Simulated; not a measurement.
## Zr_i (6-fold void) (+1) in a 96-atom cell of ZrO2 (P2_1/c)

Aim: the structure, spin and electronic states of Zr_i (6-fold void) in ZrO2 (P2_1/c) with charge +1. The model is a cell of 96 host atoms with 1 Zr put in.

Main program and level: unnamed code; plane-wave PAW DFT, r2SCAN; relaxation and single points of a defect supercell at fixed charge in a uniform background.

## 1. Starting point

The cell holds 97 atoms: 33 Zr and 64 O. Its edges and angles: a = 10.304 Å, b = 10.454 Å, c = 10.658 Å, α = 90.0°, β = 99.4°, γ = 90.0°. It derives from ZrO2 (space group P2_1/c). Nearest the centre at fractional (0.435, 0.018, 0.234): Zr97 at 0.00 Å, Zr25 at 2.03 Å, O54 at 2.03 Å, O36 at 2.03 Å, O9 at 2.03 Å, O35 at 2.17 Å, O53 at 2.21 Å, O32 at 2.62 Å. The cell carries charge +1.

The host's dielectric constants go in as inputs: principal values (4.99, 5.46, 5.48) for the electrons alone, principal values (17.55, 22.75, 24.92) with the ions, computed on the host (DFPT, PBEsol, on the r2SCAN cell), and a cell off the functional's own equilibrium shifts the ionic part.

The cell's shortest repeat is 10.3 Å.

The run is spin-polarised, with the moment locked to 1 μB.

## 2. Geometry, r2SCAN

Each atom starts 0.05 Å or so off its site in a random direction. Forces are taken at one point at (¼, ¼, ¼). The cell holds 1 electron fewer than the neutral one, with a uniform background that keeps it neutral on the whole. The electron count is odd, so at least one spin is unpaired; this run locks the moment at 1 μB.

The input, qp1_M1.relax/input.yaml:

```yaml
crystal:
  lattice:
    - [10.30448712, 0.0, 0.00352834]
    - [0.0, 10.45403705, 0.0]
    - [-1.74354127, 0.0, 10.51483505]
  atoms:
    - { symbol: Zr, position: [0.36192815, 0.47894413, 0.39512011] }
    - { symbol: Zr, position: [0.36192815, 0.27105587, 0.14512011] }
    - { symbol: Zr, position: [0.13807185, 0.22894413, 0.35487989] }
    - { symbol: Zr, position: [0.13807185, 0.02105587, 0.10487989] }
    - { symbol: O, position: [0.0346024, 0.08315554, 0.42201239] }
    - { symbol: O, position: [0.0346024, 0.16684446, 0.17201239] }
    - { symbol: O, position: [0.27519842, 0.12868602, 0.01104655] }
    - { symbol: O, position: [0.22480158, 0.37868602, 0.23895345] }
    - { symbol: O, position: [0.27519842, 0.12131398, 0.26104655] }
[... 1 atom line left out ...]
    - { symbol: O, position: [0.4653976, 0.33315554, 0.32798761] }
    - { symbol: O, position: [0.4653976, 0.41684446, 0.07798761] }
[... 4 atom lines left out ...]
    - { symbol: O, position: [0.0346024, 0.08315554, 0.92201239] }
[... 1 atom line left out ...]
    - { symbol: O, position: [0.27519842, 0.12868602, 0.51104655] }
[... 2 atom lines left out ...]
    - { symbol: O, position: [0.22480158, 0.37131398, 0.98895345] }
[... 2 atom lines left out ...]
    - { symbol: Zr, position: [0.36192815, 0.97894413, 0.39512011] }
    - { symbol: Zr, position: [0.36192815, 0.77105587, 0.14512011] }
    - { symbol: Zr, position: [0.13807185, 0.72894413, 0.35487989] }
[... 3 atom lines left out ...]
    - { symbol: O, position: [0.27519842, 0.62868602, 0.01104655] }
    - { symbol: O, position: [0.22480158, 0.87868602, 0.23895345] }
    - { symbol: O, position: [0.27519842, 0.62131398, 0.26104655] }
    - { symbol: O, position: [0.22480158, 0.87131398, 0.48895345] }
    - { symbol: O, position: [0.4653976, 0.83315554, 0.32798761] }
    - { symbol: O, position: [0.4653976, 0.91684446, 0.07798761] }
    - { symbol: Zr, position: [0.36192815, 0.97894413, 0.89512011] }
[... 8 atom lines left out ...]
    - { symbol: O, position: [0.22480158, 0.87131398, 0.98895345] }
    - { symbol: O, position: [0.4653976, 0.83315554, 0.82798761] }
    - { symbol: O, position: [0.4653976, 0.91684446, 0.57798761] }
[... 2 atom lines left out ...]
    - { symbol: Zr, position: [0.63807185, 0.22894413, 0.35487989] }
    - { symbol: Zr, position: [0.63807185, 0.02105587, 0.10487989] }
    - { symbol: O, position: [0.5346024, 0.08315554, 0.42201239] }
    - { symbol: O, position: [0.5346024, 0.16684446, 0.17201239] }
    - { symbol: O, position: [0.77519842, 0.12868602, 0.01104655] }
    - { symbol: O, position: [0.72480158, 0.37868602, 0.23895345] }
    - { symbol: O, position: [0.77519842, 0.12131398, 0.26104655] }
[... 6 atom lines left out ...]
    - { symbol: Zr, position: [0.63807185, 0.02105587, 0.60487989] }
    - { symbol: O, position: [0.5346024, 0.08315554, 0.92201239] }
    - { symbol: O, position: [0.5346024, 0.16684446, 0.67201239] }
    - { symbol: O, position: [0.77519842, 0.12868602, 0.51104655] }
[... 5 atom lines left out ...]
    - { symbol: Zr, position: [0.86192815, 0.97894413, 0.39512011] }
[... 1 atom line left out ...]
    - { symbol: Zr, position: [0.63807185, 0.72894413, 0.35487989] }
[... 2 atom lines left out ...]
    - { symbol: O, position: [0.5346024, 0.66684446, 0.17201239] }
[... 1 atom line left out ...]
    - { symbol: O, position: [0.72480158, 0.87868602, 0.23895345] }
[... 1 atom line left out ...]
    - { symbol: O, position: [0.72480158, 0.87131398, 0.48895345] }
[... 1 atom line left out ...]
    - { symbol: O, position: [0.9653976, 0.91684446, 0.07798761] }
[... 9 atom lines left out ...]
    - { symbol: O, position: [0.72480158, 0.87131398, 0.98895345] }
[... 2 atom lines left out ...]
    - { symbol: Zr, position: [0.435378, 0.017799, 0.233722] }
  host:
    repeats: [2, 2, 2]
    atoms:
      - { symbol: Zr, position: [0.7238563, 0.95788826, 0.79024022] }
      - { symbol: Zr, position: [0.7238563, 0.54211174, 0.29024022] }
      # ... 10 more atoms of the perfect host
total_charge: 1
basis:
  ecutwfc: 500
  xc_grid: 2
hamiltonian:
  xc: r2scan
  pseudopotentials: { kind: paw, paw: { folder: soft_1 } }
kpoints:
  mp_grid: { grid: [1, 1, 1], shift: [0.25, 0.25, 0.25] }
magnetization:
  spin_polarized: true
  initial_magnetization: 1
  spin_locking: { lock_magnetization: hard }
scf:
  occupations: { method: fixed }
  max_iter: 60
output:
  forces: true
  charged_corrections:
    epsilon: [[5.41, 0.0, 0.17], [0.0, 5.46, 0.0], [0.17, 0.0, 5.06]]
    static_epsilon: [[24.57, 0.0, 1.56], [0.0, 22.75, 0.0], [1.56, 0.0, 17.9]]
    defect_position: [0.435378, 0.017799, 0.233722]
relax:
  f_tol: 0.02
  max_steps: 80
  random_displacement: { amplitude: 0.05, seed: 5317 }
checkpoint:
  write: "../qp1_M1.relax.run"
  compress: false
  write_wavefunctions: true
  write_every: 100000
```

Run with:

```sh
dft run input.yaml --threads 6 --pin off --max-ram 37683MiB --backend cuda --events-out ev --progress --plain --runs-dir out
```

Numbers of over 12 decimals in the logs are rounded to 6 here.

Log:

```text
[... repeated set-up lines and file paths are left out, and long positions are rounded to six places ...]
Warning: This run holds its total moment fixed (magnetization.spin_locking.lock_magnetization: hard) and mixes its density by anderson or broyden (scf.mixing.algorithm, typed or taken by auto). [...]
Engine: dft, x86_64-unknown-linux-gnu
Pseudopotentials: kind: paw
Pseudopotential: Zr, paw, valence charge 12, recommended cutoff 500 eV (meta_gga), soft_1/Zr.paw
Pseudopotential: O, paw, valence charge 6, recommended cutoff 500 eV (meta_gga), soft_1/O.paw
Functional definition: r2SCAN
  parameter k0 = 0.174
  parameter k1 = 0.065
  parameter a1 = 4.9479
  exchange = r2scan_x(k0 = k0, k1 = k1, a1 = a1)
  correlation = r2scan_c
device memory: the entry about to start is reckoned to put 9.9 GiB on a device that reports 78.0 GiB free
GPU FFT provider: cuFFT
GPU libraries: cuBLAS 13.8.2, cuFFT 12.4.0, cuSOLVER 12.3.4
Crystal: 97 atoms, lattice volume = 1132.759 Å³
Basis set: ecut = 500 eV, 28759 PW (Γ), exchange–correlation on 160×160×160 points (8 copies of the dense FFT grid, shifted against one another)
Bands: 487, of which v1, the nominal top of the filled ones, is band 390 counted from 1 (389 counted from 0)
Symmetry: 1 space group operations
k-points: 1
Non-local potential: Zr, projectors of the file, l = 0: 3, l = 1: 2, l = 2: 2, l = 3: 1
Non-local potential: O, projectors of the file, l = 0: 2, l = 1: 2, l = 2: 1
PAW form: soft (Blöchl's): semilocal exchange-correlation on the pseudo side does not see the compensation charge
PAW frozen core: Zr, regenerated for the run's functional (the file was generated under x = pbe(κ = 0.804, μ = 0.219515), c = pbe(β = 0.066725))
PAW frozen core: O, regenerated for the run's functional (the file was generated under x = pbe(κ = 0.804, μ = 0.219515), c = pbe(β = 0.066725))
PAW one-centre angular grid: Zr, 590 points (default); XC on 160 Gauss nodes
PAW one-centre angular grid: O, 302 points (default); XC on 160 Gauss nodes
Initial density: superposition of atomic densities (chi_scale 0.1, normalization cell, long waves kept (reshape's long-wave potential 0.47 eV rms))
Starting moments: Σ|m| = 1 μB on 97 of 97 sites
Initial wavefunctions: pseudopotential atomic-orbital guess
GPU buffer pool allocated for 512000 grid points (all kernels)
GPU transforms: local potential: pruned to the plane-wave sphere, on 75×80×80; band sums: pruned to the plane-wave sphere, on 80×80×80
Functional: x = r2scan, c = r2scan; τ floored in thin density (d = 2e-4 eV/Å³)
SCF iter   1: F=—  HF=-175027.483476 eV  |F-HF|=—  |Δ(HF+E_count)|=         —  Δρ=3.54e-2 (↑3.50e-2 ↓3.54e-2)  dr2=1.16e2  dr2_τ=2.53e0  dr2_m=1.03e-1  M=1.000 μB ∫|m|=1.077 μB  β_m=1.20  ethr=3.10e-3  ⟨swp⟩=5.0  Hψ=3284  notcnv=0  defer=190
preconditioner: auto → Resta (q_TF=auto, 2.563 Å⁻¹)  ε∞=3.8  [insulator: Δε(μ)=0.147 eV  Ē_g=17.472 eV  n_scr=316 (ndim 8)  ℏωp=29.2 eV  f_vac=0.000  ε∞_Penn≈3.8]
spin=Collinear: Resta preconditioning applied to the charge; magnetization (m = ρ↑ − ρ↓) channel mixes plain (no charge-response kernel on spin).
SCF iter   2: F=—  HF=-175017.710785 eV  |F-HF|=—  |Δ(HF+E_count)|=    9.77e0  Δρ=2.31e-2 (↑2.31e-2 ↓2.30e-2)  dr2=2.70e1  dr2_τ=4.55e-1  dr2_m=2.19e-1  M=1.000 μB ∫|m|=1.328 μB  β_m=1.20  ethr=3.10e-3  ⟨swp⟩=3.0  Hψ=1818  notcnv=0  defer=190  κ⁻¹=1.0e0(r=1)
SCF iter   3: F=—  HF=-175019.675127 eV  |F-HF|=—  |Δ(HF+E_count)|=    1.96e0  Δρ=1.49e-2 (↑1.47e-2 ↓1.49e-2)  dr2=8.73e0  dr2_τ=1.40e-1  dr2_m=5.86e-2  M=1.000 μB ∫|m|=1.221 μB  β_m=1.20  ethr=3.10e-3  ⟨swp⟩=2.5  Hψ=1797  notcnv=0  defer=189  κ⁻¹=8.7e-2(r=2)
SCF iter   4: F=—  HF=-175020.615152 eV  |F-HF|=—  |Δ(HF+E_count)|=   9.40e-1  Δρ=8.32e-3 (↑8.26e-3 ↓8.32e-3)  dr2=2.45e0  dr2_τ=3.56e-2  dr2_m=6.52e-3  M=1.000 μB ∫|m|=1.162 μB  β_m=1.20  ethr=1.12e-3  ⟨swp⟩=2.0  Hψ=1052  notcnv=0  defer=189  κ⁻¹=1.6e-2(r=3)
SCF iter   5: F=—  HF=-175020.729870 eV  |F-HF|=—  |Δ(HF+E_count)|=   1.15e-1  Δρ=2.67e-3 (↑2.64e-3 ↓2.67e-3)  dr2=3.45e-1  dr2_τ=6.12e-3  dr2_m=4.34e-3  M=1.000 μB ∫|m|=1.145 μB  β_m=1.20  ethr=3.15e-4  ⟨swp⟩=2.5  Hψ=1633  notcnv=0  defer=191  κ⁻¹=4.3e-3(r=4)
SCF iter   6: F=—  HF=-175020.738021 eV  |F-HF|=—  |Δ(HF+E_count)|=   8.15e-3  Δρ=1.45e-3 (↑1.43e-3 ↓1.45e-3)  dr2=8.74e-2  dr2_τ=1.33e-3  dr2_m=1.51e-3  M=1.000 μB ∫|m|=1.113 μB  β_m=1.20  ethr=4.43e-5  ⟨swp⟩=3.0  Hψ=1509  notcnv=0  defer=191  κ⁻¹=7.6e-4(r=5)
SCF iter   7: F=—  HF=-175020.753603 eV  |F-HF|=—  |Δ(HF+E_count)|=   1.56e-2  Δρ=8.09e-4 (↑7.89e-4 ↓8.09e-4)  dr2=2.02e-2  dr2_τ=3.95e-4  dr2_m=3.47e-4  M=1.000 μB ∫|m|=1.108 μB  β_m=1.20  ethr=1.12e-5  ⟨swp⟩=3.0  Hψ=1702  notcnv=0  defer=191  κ⁻¹=1.7e-4(r=6)
SCF iter   8: F=—  HF=-175020.759725 eV  |F-HF|=—  |Δ(HF+E_count)|=   6.12e-3  Δρ=4.20e-4 (↑4.20e-4 ↓4.18e-4)  dr2=5.85e-3  dr2_τ=1.12e-4  dr2_m=3.51e-5  M=1.000 μB ∫|m|=1.105 μB  β_m=1.20  ethr=2.59e-6  ⟨swp⟩=2.0  Hψ=1697  notcnv=0  defer=191  κ⁻¹=4.3e-5(r=7)
SCF iter   9: F=—  HF=-175020.762589 eV  |F-HF|=—  |Δ(HF+E_count)|=   2.86e-3  Δρ=1.66e-4 (↑1.66e-4 ↓1.66e-4)  dr2=8.90e-4  dr2_τ=1.94e-5  dr2_m=1.12e-5  M=1.000 μB ∫|m|=1.104 μB  β_m=1.20  ethr=7.51e-7  ⟨swp⟩=2.5  Hψ=1572  notcnv=0  defer=191  κ⁻¹=6.2e-6(r=8)
SCF iter  10: F=—  HF=-175020.762909 eV  |F-HF|=—  |Δ(HF+E_count)|=   3.20e-4  Δρ=7.88e-5 (↑7.79e-5 ↓7.88e-5)  dr2=2.16e-4  dr2_τ=4.51e-6  dr2_m=1.69e-6  M=1.000 μB ∫|m|=1.103 μB  β_m=1.20  ethr=1.14e-7  ⟨swp⟩=2.0  Hψ=1567  notcnv=0  defer=191  κ⁻¹=8.9e-6(r=8)
SCF iter  11: F=—  HF=-175020.762989 eV  |F-HF|=—  |Δ(HF+E_count)|=   7.98e-5  Δρ=3.71e-5 (↑3.71e-5 ↓3.58e-5)  dr2=3.50e-5  dr2_τ=1.06e-6  dr2_m=5.58e-7  M=1.000 μB ∫|m|=1.103 μB  β_m=1.20  ethr=2.77e-8  ⟨swp⟩=3.0  Hψ=1569  notcnv=0  defer=191  κ⁻¹=5.1e-6(r=8)
SCF iter  12: F=—  HF=-175020.763010 eV  |F-HF|=—  |Δ(HF+E_count)|=   2.07e-5  Δρ=1.94e-5 (↑1.94e-5 ↓1.87e-5)  dr2=9.60e-6  dr2_τ=2.92e-7  dr2_m=1.68e-7  M=1.000 μB ∫|m|=1.103 μB  β_m=1.20  ethr=1.28e-9  ⟨swp⟩=4.0  Hψ=3319  notcnv=0  κ⁻¹=3.5e-6(r=8)
SCF iter  13: F=-175020.763017 eV  HF=-175020.763016 eV  |F-HF|=8.95e-7  |Δ(HF+E_count)|=   6.39e-6  Δρ=9.07e-6 (↑8.74e-6 ↓9.07e-6)  dr2=2.29e-6  dr2_τ=6.02e-8  dr2_m=2.36e-8  M=1.000 μB ∫|m|=1.103 μB  ethr=1.23e-9  ⟨swp⟩=4.0  Hψ=2542  notcnv=0
SCF 1 converged in 13 iterations: F = -175020.763017 eV  dr2 = 2.29e-6
  greatest PAW one-centre occupation: 1.007 electrons in one spin orbital (limit 2), on the Zr atom at site 96 (counted from 0), in its partial waves of l = 0
[...]
relax step   9: F+E_penalty+E_count = -175029.54975416 eV  Δ(F+E_penalty+E_count) = -3.857e-4 eV  max|allowed force component| = 4.452e-2 eV/Å  Δτ_max = 0.0050 Å  (8 SCF iters, accepted)
SCF iter   1: F=—  HF=-175029.548384 eV  |F-HF|=—  |Δ(HF+E_count)|=         —  Δρ=5.65e-5 (↑5.65e-5 ↓5.65e-5)  dr2=2.07e-4  dr2_τ=2.94e-4  dr2_m=1.03e-6  M=1.000 μB ∫|m|=1.137 μB  β_m=1.20  ethr=1.29e-7  ⟨swp⟩=5.0  Hψ=2055  notcnv=0  defer=189
SCF iter   2: F=—  HF=-175029.548573 eV  |F-HF|=—  |Δ(HF+E_count)|=   1.89e-4  Δρ=3.68e-5 (↑3.68e-5 ↓3.62e-5)  dr2=6.10e-5  dr2_τ=7.86e-7  dr2_m=5.30e-8  M=1.000 μB ∫|m|=1.137 μB  β_m=1.20  ethr=2.66e-8  ⟨swp⟩=2.0  Hψ=1813  notcnv=0  defer=183  κ⁻¹=1.0e0(r=1)
SCF iter   3: F=—  HF=-175029.549932 eV  |F-HF|=—  |Δ(HF+E_count)|=   1.36e-3  Δρ=2.16e-5 (↑2.16e-5 ↓2.15e-5)  dr2=1.59e-5  dr2_τ=2.12e-7  dr2_m=7.67e-9  M=1.000 μB ∫|m|=1.137 μB  β_m=1.20  ethr=7.83e-9  ⟨swp⟩=2.5  Hψ=1322  notcnv=0  defer=183  κ⁻¹=4.9e-2(r=2)
SCF iter   4: F=—  HF=-175029.549932 eV  |F-HF|=—  |Δ(HF+E_count)|=   1.89e-7  Δρ=1.05e-5 (↑1.03e-5 ↓1.05e-5)  dr2=3.51e-6  dr2_τ=5.32e-8  dr2_m=5.12e-9  M=1.000 μB ∫|m|=1.137 μB  β_m=1.20  ethr=2.04e-9  ⟨swp⟩=2.5  Hψ=1507  notcnv=0  defer=183  κ⁻¹=2.5e-3(r=3)
SCF iter   5: F=—  HF=-175029.549932 eV  |F-HF|=—  |Δ(HF+E_count)|=   2.81e-7  Δρ=2.97e-6 (↑2.97e-6 ↓2.97e-6)  dr2=3.40e-7  dr2_τ=5.51e-9  dr2_m=1.88e-9  M=1.000 μB ∫|m|=1.137 μB  β_m=1.20  ethr=4.51e-10  ⟨swp⟩=2.5  Hψ=1512  notcnv=0  defer=183  κ⁻¹=2.1e-4(r=4)
SCF iter   6: F=-175029.549932 eV  HF=-175029.549932 eV  |F-HF|=9.98e-9  |Δ(HF+E_count)|=   4.77e-8  Δρ=1.59e-6 (↑1.55e-6 ↓1.59e-6)  dr2=9.43e-8  dr2_τ=1.44e-9  dr2_m=4.45e-10  M=1.000 μB ∫|m|=1.137 μB  ethr=1.28e-11  ⟨swp⟩=5.0  Hψ=2545  notcnv=0
SCF 10 converged in 6 iterations: F = -175029.549932 eV  dr2 = 9.43e-8
relax step  10: F+E_penalty+E_count = -175029.54993250 eV  Δ(F+E_penalty+E_count) = -1.783e-4 eV  max|allowed force component| = 8.143e-3 eV/Å  Δτ_max = 0.0016 Å  (6 SCF iters, accepted)
NSCF: frozen V_eff on 1 k-points
the band table was solved once a step of the walk had ended and its energy, with any forces and stress, was formed, with the checks that follow a solve (5158 applications of the Hamiltonian). They found nothing against the state; [...]
iter 1 solved again at ethr=1.21e-11 eV; its pass at ethr=3.10e-3 eV (dr2=9.46e-8 eV) is discarded
SCF iter   1: F=—  HF=-175029.549932 eV  |F-HF|=—  |Δ(HF+E_count)|=         —  Δρ=1.59e-6 (↑1.55e-6 ↓1.59e-6)  dr2=9.44e-8  dr2_τ=1.44e-9  dr2_m=4.45e-10  M=1.000 μB ∫|m|=1.137 μB  β_m=1.20  ethr=1.21e-11  ⟨swp⟩=2.0  Hψ=3488  notcnv=0
SCF iter   2: F=-175029.549933 eV  HF=-175029.549933 eV  |F-HF|=1.03e-8  |Δ(HF+E_count)|=   1.26e-8  Δρ=1.20e-6 (↑1.18e-6 ↓1.20e-6)  dr2=5.48e-8  dr2_τ=8.07e-10  dr2_m=1.05e-10  M=1.000 μB ∫|m|=1.137 μB  ethr=1.21e-11  ⟨swp⟩=3.5  Hψ=2482  notcnv=0
SCF 11 converged in 2 iterations: F = -175029.549933 eV  dr2 = 5.48e-8
NSCF: frozen V_eff on 1 k-points
the band table was solved once a step of the walk had ended and its energy, with any forces and stress, was formed, with the checks that follow a solve (3659 applications of the Hamiltonian). They found nothing against the state; [...]
SCF converged after 2 iterations
Stability not checked: this state was not tested for a lower state beside it, because the mixer in use, unlike msr1, does not test its closes by its own steps (another_mixer; see scf.mixing.algorithm and scf.lower_state_search)
Magnetization: 1.0000 μB (390.0000 up, 389.0000 down)
Absolute magnetization: 1.1499 μB (∫|ρ↑−ρ↓|, with the PAW one-centre terms)
Spin contamination: 0.0107 ħ² per cell (⟨S²⟩ above its minimum at these occupations)
Per-site moments (μB) at R_I (Å): [(-5.649129758289264e-5, 0.850607), (0.00681462, 0.830399), (0.000572278, 0.843503), [... 94 left out ...]
Free energy (F): -175029.549933 eV
Harris-Foulkes:  -175029.549933 eV  (|F-HF|=1.03e-8)
Internal energy: -175029.549933 eV  (E = F + TS)
E sigma→0 (E₀):  -175029.549933 eV
Fermi energy:    13.546153 (↑ 13.546153, ↓ 13.481570) eV
--- Per-component energies (eV) ---
  E_band       = -3518.161756
  E_kinetic    = 21375.279227
  E_local      = -40133.417600  (includes V_loc(G=0)·N_el)
  E_nonlocal   = 5676.797370
  E_hartree    = 14038.048875
  E_xc         = -9535.745866
  E_vxc        = -13315.823734  (∫ρ·V_xc dr)
  E_paw        = -108903.526163  (= ΣΔE_a)
  E_vpaw       = -6009.270170  (= ΣTr[D̂ρ^β])
  E_aug_tail   = 0.016996  (compensation charges beyond the density's cutoff)
  E_vtau       = 812.157176  (kinetic-family band-sum trace: ∫τ·v_τ [+ j·A + Jᵃ·Aᵃ] dr)
  E_ewald      = -57539.522058
  E_core_change = -7.480712  (= ΣΔE_core)
  E_smearing   = -0.000000  (= −TS)
  E_closure    = -0.000000  (closes the sum)
  E_deformation_potential = 20.585255  (in the stress; not in F)
  Σ components = -175029.549933   (vs F -175029.549933, Δ=0.00e0)
--- Forces (eV/Å), atoms counted from 1 ---
  atom   1  Zr    -0.00151300     0.00040983    -0.00192969
  atom   2  Zr    -0.00128731     0.00226868     0.00009326
  [... 6 atoms left out ...]
  atom   9  O     -0.00246961     0.00335486    -0.00131904
  [... 15 atoms left out ...]
  atom  25  Zr     0.00280821     0.00166622    -0.00813626
  atom  26  Zr    -0.00113816    -0.00342110     0.00033402
  [... 5 atoms left out ...]
  atom  32  O      0.00050135    -0.00203812     0.00097842
  [... 2 atoms left out ...]
  atom  35  O      0.00171541    -0.00392008     0.00131355
  atom  36  O      0.00008332     0.00014717     0.00031940
  [... 15 atoms left out ...]
  atom  52  Zr     0.00140446     0.00164729    -0.00176187
  atom  53  O      0.00400585     0.00344679     0.00349385
  atom  54  O      0.00104458    -0.00174198    -0.00159063
  [... 42 atoms left out ...]
  atom  97  Zr    -0.00644851     0.00157174     0.00712575
  max |Σ_I F_I| component: 1.46e-3 eV/Å
--- Charged-cell corrections in eV (Makov–Payne, q = +1.000 e, ε = [[24.570, 0.000, 1.560], [0.000, 22.750, 0.000], [1.560, 0.000, 17.900]]) ---
  F (periodic)     = -175029.549933  (uncorrected; the corrections below are reported, never added to it)
  E_corr1          = +0.090423  (monopole, q²α_M/2ε̄L, of the cell on which ε is isotropic)
  F Makov-Payne    = -175029.459510  (F + E_corr1; no measured alignment; for a localised charge, not one spread in a band: unchecked)
  no potential alignment in this run, which stands beside a crystal: run the host's input off dft write-host-input, and read the two finished runs by dft place-levels (neither reads a slab, a wire or a sheet, whose cell leaves a vacuum)
--- Band table (eV) ---
  k-point 0 ↑: bands = ["-38.7161", "-38.6955", "-38.6795", "-38.6483", [... 479 left out ...] "17.8300", "17.8776", "17.9374", "17.9666"]
  k-point 0 ↓: bands = ["-38.7139", "-38.6951", "-38.6794", "-38.6401", [... 479 left out ...] "17.8671", "17.9228", "17.9523", "17.9892"]
--- Relaxed structure (10 steps of the walk, 10 accepted, 0 SCFs on fresh bases) ---
  F+E_penalty+E_count = -175029.54993250 eV   max|allowed force component| = 8.143e-3 eV/Å
  atoms:
    - { symbol: Zr, position: [0.361254, 0.481147, 0.397823] }
    - { symbol: Zr, position: [0.360411, 0.285595, 0.147153] }
    [... 6 atoms left out ...]
    - { symbol: O, position: [0.277557, 0.133628, 0.272202] }
    [... 15 atoms left out ...]
    - { symbol: Zr, position: [0.346238, 0.979946, 0.425161] }
    - { symbol: Zr, position: [0.360156, 0.757110, 0.143438] }
    [... 5 atoms left out ...]
    - { symbol: O, position: [0.238225, 0.889704, 0.243410] }
    [... 2 atoms left out ...]
    - { symbol: O, position: [0.470041, 0.839786, 0.323379] }
    - { symbol: O, position: [0.478244, 0.895722, 0.068260] }
    [... 15 atoms left out ...]
    - { symbol: Zr, position: [0.652013, 0.018975, 0.093531] }
    - { symbol: O, position: [0.525459, 0.082180, 0.411780] }
    - { symbol: O, position: [0.541898, 0.181650, 0.162644] }
    [... 42 atoms left out ...]
    - { symbol: Zr, position: [0.433968, 0.017954, 0.214711] }
```

It took 33 s on 1 × NVIDIA H100 80GB HBM3 with 6 threads of AMD EPYC 7R13 (Zen 3), shared host; peak memory 3.2 GiB.

(Continued in part 2 of 2.)

[Logs are printed without paths, hosts, clocks, repeated set-up lines and the standing remarks that a program may print on its own settings, such as how far it seeks lower states.]

[Hosts, paths, dates, database ids (printed as entryN), source tags and the programs' standing remarks are cut or masked in the printed files.]

[A defect's name tells the site on which it was built; relaxed atoms can leave that site.]

[For some hosts the program warned that the k-mesh of the response run may be too coarse for force constants and the static dielectric constant; such warnings are not shown here.]
